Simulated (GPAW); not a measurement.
**AlAs: convergence and level of theory in optics**

How far do the settings move the optical read-outs of AlAs?

Program: GPAW 26.7.0. Level of theory: DFT, PBE, plane-wave PAW (GPAW data sets), scalar-relativistic, RPA, optical limit. Results are calculated unless marked as measured.

## 1. The starting structure

The structure is cubic, space group F-43m (No. 216). The conventional cell has a = 5.661 Å, b = 5.661 Å, c = 5.661 Å, α = 90.00°, β = 90.00°, γ = 90.00°. Nearest to As lie 4 Al at 2.45 Å. Nearest to Al lie 4 As at 2.45 Å. Farther neighbours are not listed.

Coordinates:

```cif
data_structure
_symmetry_space_group_name_H-M 'F-43m'
_symmetry_Int_Tables_number 216
_cell_length_a 5.6608
_cell_length_b 5.6608
_cell_length_c 5.6608
_cell_angle_alpha 90.000
_cell_angle_beta 90.000
_cell_angle_gamma 90.000
_cell_volume 181.40
loop_
_atom_site_label
_atom_site_type_symbol
_atom_site_symmetry_multiplicity
_atom_site_Wyckoff_symbol
_atom_site_fract_x
_atom_site_fract_y
_atom_site_fract_z
_atom_site_occupancy
As1 As 4 c 0.25000 0.25000 0.25000 1
Al1 Al 4 a 0.00000 0.00000 0.00000 1
```

## 2. Bands for the response

The response needs many more empty bands than the density does.

This step: DFT, PBE, plane-wave PAW (GPAW data sets), scalar-relativistic, bands at fixed density (GPAW 26.7.0).

The input, nscf.py:

```python
from ase.dft.bandgap import bandgap
from gpaw import GPAW, FermiDirac

calc = GPAW('gs.gpw').fixed_density(kpts={'size': (13, 13, 13), 'gamma': True}, nbands=37, convergence={'bands': 31},
                                    occupations=FermiDirac(0.001), txt='nscf.txt')
print('gap (eV)', bandgap(calc, output=None)[0])
print('direct gap (eV)', bandgap(calc, direct=True, output=None)[0])
print('top band over the Fermi level (eV)', min(calc.get_eigenvalues(kpt=k)[30] for k in range(len(calc.get_ibz_k_points()))) - calc.get_fermi_level())
calc.write('full.gpw', mode='all')
```

Started as:

```bash
> OMP_NUM_THREADS=1 python nscf.py
```

Numbers of over 12 decimals in the logs are rounded to 6 here.

Log:

```text
Diagonalizing LCAO Hamiltonian
Converting LCAO to pw mode
convergence criteria:
- Maximum integral of absolute [eigenst]ate change: 4e-08 eV^2 / valence electron
maximum number of iterations: 150

SCF iterations
|iter     |      energy | eigst |  dens |
|iter:   1||             | +3.80 |       |
|iter:   2||             | +2.17 |       |
|iter:   3||             | +0.51 |       |
[...]
|iter:  12||             | -6.53 |       |
|iter:  13||             | -6.95 |       |
|iter:  14||             | -7.46c|       |
SCF steps: 14
  __  _  _
 | _ |_)|_||  |
 |__||  | ||/\| - 26.7.0

Versions:
  Python: 3.12.14
  ASE:    3.29.0
  Numpy:  2.5.5
  Scipy:  1.18.1
  Libxc:  7.0.0

Input parameters:
  mode=PW(ecut=550.0),
  convergence={'bands': 31},
  gpts=array([24, 24, 24]),
  kpts=MonkhorstPack(size=(13, 13, 13), gamma=True),
  maxiter=150,
  nbands=37,
  occupations=Occupations(name='fermi-dirac', width=0.001, fixmagmom=False),
  parallel={},
  xc=XC(name='PBE')

--- standard output ---
gap (eV) 1.463738
direct gap (eV) 2.063491
top band over the Fermi level (eV) 31.802707
```

Wall time 1.9 min (1 thread of Arm Neoverse V1, shared host); peak memory 0.23 GiB.

This step gave:

- gap on the k-mesh: 1.464 eV
- direct gap on the mesh: 2.063 eV

## 3. Dielectric function, RPA

Transitions between filled and empty bands, summed over the zone, give the optical response, so mesh, band count and broadening shape it.

The induced potential is part of this response.

This step: DFT, PBE, plane-wave PAW (GPAW data sets), scalar-relativistic, RPA, optical limit (GPAW 26.7.0).

The input, df.py:

```python
from gpaw.response.df import DielectricFunction

df = DielectricFunction('full.gpw', frequencies={'type': 'nonlinear', 'domega0': 0.03, 'omega2': 8},
                        ecut=70,
                        eta=0.12,
                        nbands=31,
                        txt='df.txt')
for direction in ['x']:
    df.get_dielectric_function(xc='RPA', direction=direction, filename=f'df_{direction}.csv')
```

Started as:

```bash
> OMP_NUM_THREADS=1 python df.py
```

Log:

```text
Using integrator: PointIntegrator
NonLinearFrequencyDescriptor(from 0.000 to 51.018 eV, 468 points)
Nonperiodic BCs:  [False False False]
Using integrator: PointIntegrator
NonLinearFrequencyDescriptor(from 0.000 to 51.018 eV, 468 points)
Nonperiodic BCs:  [False False False]

Calculating chi0 body with:
    Ground state adapter containing:
    Number of spins: 1
    Number of kpoints: 2197
    Number of irreducible kpoints: 84
    Number of completely occupied states: 4
    Number of partially occupied states: 4

    Linear response parametrization:
    q_c: [0.0, 0.0, 0.0]
[...]
Calculating chi0 optical extensions with:
    Ground state adapter containing:
    Number of spins: 1
    Number of kpoints: 2197
    Number of irreducible kpoints: 84
    Number of completely occupied states: 4
    Number of partially occupied states: 4

    Linear response parametrization:
    Number of frequency points: 468
    Planewave cutoff: 70.0
    Number of bands: 31
    Number of planewaves: 59
    Broadening (eta): 0.12
Integrating chi0 head and wings.

Symmetries of q_c:
    Direct symmetries (Uq -> q): 24
    Indirect symmetries (TUq -> q): 24
In total 48 allowed symmetries.

84 groups of equivalent kpoints. 96.176604% reduction.

Integral kind: spectral function wings
```

Elapsed: 9.9 s, on 1 thread; peak memory 0.28 GiB.

This step gave:

* electronic dielectric constant ε∞, mean over x, y and z (by symmetry where fewer were run): 8.547
* main peak of Im epsilon, first axis: 4.197 eV

Values under the direct gap are tails of Lorentzian lines. Table of Im ε, E ∥ x by photon energy; read off at these points:

```tsv
photon energy (eV)	Im ε, E ∥ x
0.000	0
0.250	0.0246
0.500	0.0505
0.750	0.0795
1.000	0.114
1.250	0.158
1.500	0.220
1.750	0.331
2.000	0.725
2.250	0.767
2.500	1.62
2.750	2.37
3.000	6.83
3.250	6.45
3.500	9.31
3.750	11.6
4.000	16.7
4.200	25.7
4.250	24.5
4.500	15.0
4.750	18.6
5.000	12.5
5.250	9.40
5.500	10.3
5.750	7.86
6.000	6.68
6.250	8.04
6.500	5.93
6.750	4.62
7.000	4.34
7.250	4.04
7.500	3.30
7.750	2.71
8.000	2.94
8.250	3.09
8.500	2.23
8.750	2.12
9.000	2.23
9.250	1.86
9.500	1.77
9.750	1.49
10.000	1.47
10.250	1.37
10.500	1.21
10.750	1.11
11.000	0.966
11.250	0.818
11.500	0.664
11.750	0.691
12.000	0.720
12.250	0.490
12.500	0.534
12.750	0.529
13.000	0.412
13.250	0.384
13.500	0.381
13.750	0.353
```

## 4. ALDA kernel with scissors of 2 eV

ALDA on top of RPA lets exchange and correlation respond too.

This step: DFT, PBE, plane-wave PAW (GPAW data sets), scalar-relativistic, linear-response TDDFT with the ALDA kernel, optical limit (GPAW 26.7.0).

df.py, as its differences from that of step 3:

```diff
@@ -6,4 +6,5 @@
                         nbands=31,
+                        eshift=2,
                         txt='df.txt')
 for direction in ['x']:
-    df.get_dielectric_function(xc='RPA', direction=direction, filename=f'df_{direction}.csv')
+    df.get_dielectric_function(xc='ALDA', direction=direction, filename=f'df_{direction}.csv')
```

Started as:

```bash
> OMP_NUM_THREADS=1 python df.py
```

Log:

```text
Using integrator: PointIntegrator
NonLinearFrequencyDescriptor(from 0.000 to 51.018 eV, 468 points)
Nonperiodic BCs:  [False False False]
Using integrator: PointIntegrator
NonLinearFrequencyDescriptor(from 0.000 to 51.018 eV, 468 points)
Nonperiodic BCs:  [False False False]

Calculating chi0 body with:
    Ground state adapter containing:
    Number of spins: 1
    Number of kpoints: 2197
    Number of irreducible kpoints: 84
    Number of completely occupied states: 4
    Number of partially occupied states: 4

    Linear response parametrization:
    q_c: [0.0, 0.0, 0.0]
[...]
Calculating chi0 optical extensions with:
    Ground state adapter containing:
    Number of spins: 1
    Number of kpoints: 2197
    Number of irreducible kpoints: 84
    Number of completely occupied states: 4
    Number of partially occupied states: 4

    Linear response parametrization:
    Number of frequency points: 468
    Planewave cutoff: 70.0
    Number of bands: 31
    Number of planewaves: 59
    Broadening (eta): 0.12
Integrating chi0 head and wings.

Symmetries of q_c:
    Direct symmetries (Uq -> q): 24
    Indirect symmetries (TUq -> q): 24
In total 48 allowed symmetries.

84 groups of equivalent kpoints. 96.176604% reduction.

Integral kind: spectral function wings
```

Wall time 13 s (1 thread); peak memory 0.64 GiB.

Read-outs, printed or worked out from the files:

```
electronic dielectric constant ε∞, mean over x, y and z (by symmetry where fewer were run) : 6.682
main peak of Im epsilon, first axis                                                        : 6.171 eV
```

The runs together. Im ε against photon energy; read off at these points:

```tsv
photon energy (eV)	base run	ALDA kernel with scissors of 2 eV
0.000	0	0
0.250	0.0246	0.00808
0.500	0.0505	0.0163
0.750	0.0795	0.0249
1.000	0.114	0.0340
1.250	0.158	0.0439
1.500	0.220	0.0549
1.750	0.331	0.0672
2.000	0.725	0.0815
2.250	0.767	0.0983
2.500	1.62	0.119
2.750	2.37	0.144
3.000	6.83	0.176
3.250	6.45	0.221
3.500	9.31	0.286
3.750	11.6	0.407
4.000	16.7	0.835
4.200	25.7	0.883
4.250	24.5	0.895
4.500	15.0	1.87
4.750	18.6	2.75
5.000	12.5	7.88
5.250	9.40	7.67
5.500	10.3	11.0
5.750	7.86	13.8
6.000	6.68	20.5
6.177	7.87	28.6
6.250	8.04	25.9
6.500	5.93	16.3
6.750	4.62	19.5
7.000	4.34	12.3
7.250	4.04	9.56
7.500	3.30	10.6
7.750	2.71	7.87
8.000	2.94	6.99
8.250	3.09	8.19
8.500	2.23	5.72
8.750	2.12	4.56
9.000	2.23	4.30
9.250	1.86	3.99
9.500	1.77	3.26
9.750	1.49	2.74
10.000	1.47	3.03
10.250	1.37	3.03
10.500	1.21	2.22
10.750	1.11	2.13
11.000	0.966	2.15
11.250	0.818	1.84
11.500	0.664	1.73
11.750	0.691	1.45
12.000	0.720	1.43
12.250	0.490	1.31
12.500	0.534	1.14
12.750	0.529	1.05
13.000	0.412	0.894
13.250	0.384	0.763
13.500	0.381	0.614
13.750	0.353	0.671
```

ε∞ goes from 8.55 to 6.68 and the main peak goes from 4.20 to 6.17 eV, at about the same cost with the bands' step included (this step alone took 13 s, against 9.9 s). Kernel and scissors change together here, so their effects are mixed.

## 5. What came out

```yaml
electronic_dielectric_constant_eps_infinity_mean_over_x_y_and_z_by_symmetry_where_fewer_were_run_rpa: 8.55
main_peak_of_im_epsilon_first_axis: 4.20 eV
```

What this shows: ε∞ moves in “ALDA kernel with scissors of 2 eV” (-22 %). On the mesh the gap is 1.46 eV and the least direct gap 2.06 eV, so on this mesh the band edges lie at different points. In the base spectrum excitons and phonon-assisted transitions are missing; PBE gaps are as a rule too small, which pulls the onset down and ε∞ up. The sum runs over mesh points, so small or evenly spaced maxima can still be ripples of the mesh.

[Machine, clock and banner lines and Python warnings are left out of the logs.]

[Logs are printed without paths, hosts, clocks, repeated set-up lines and the standing remarks that a program may print on its own settings, such as how far it seeks lower states.]

[Hosts, paths, dates, database ids (printed as entryN), source tags and the programs' standing remarks are cut or masked in the printed files.]
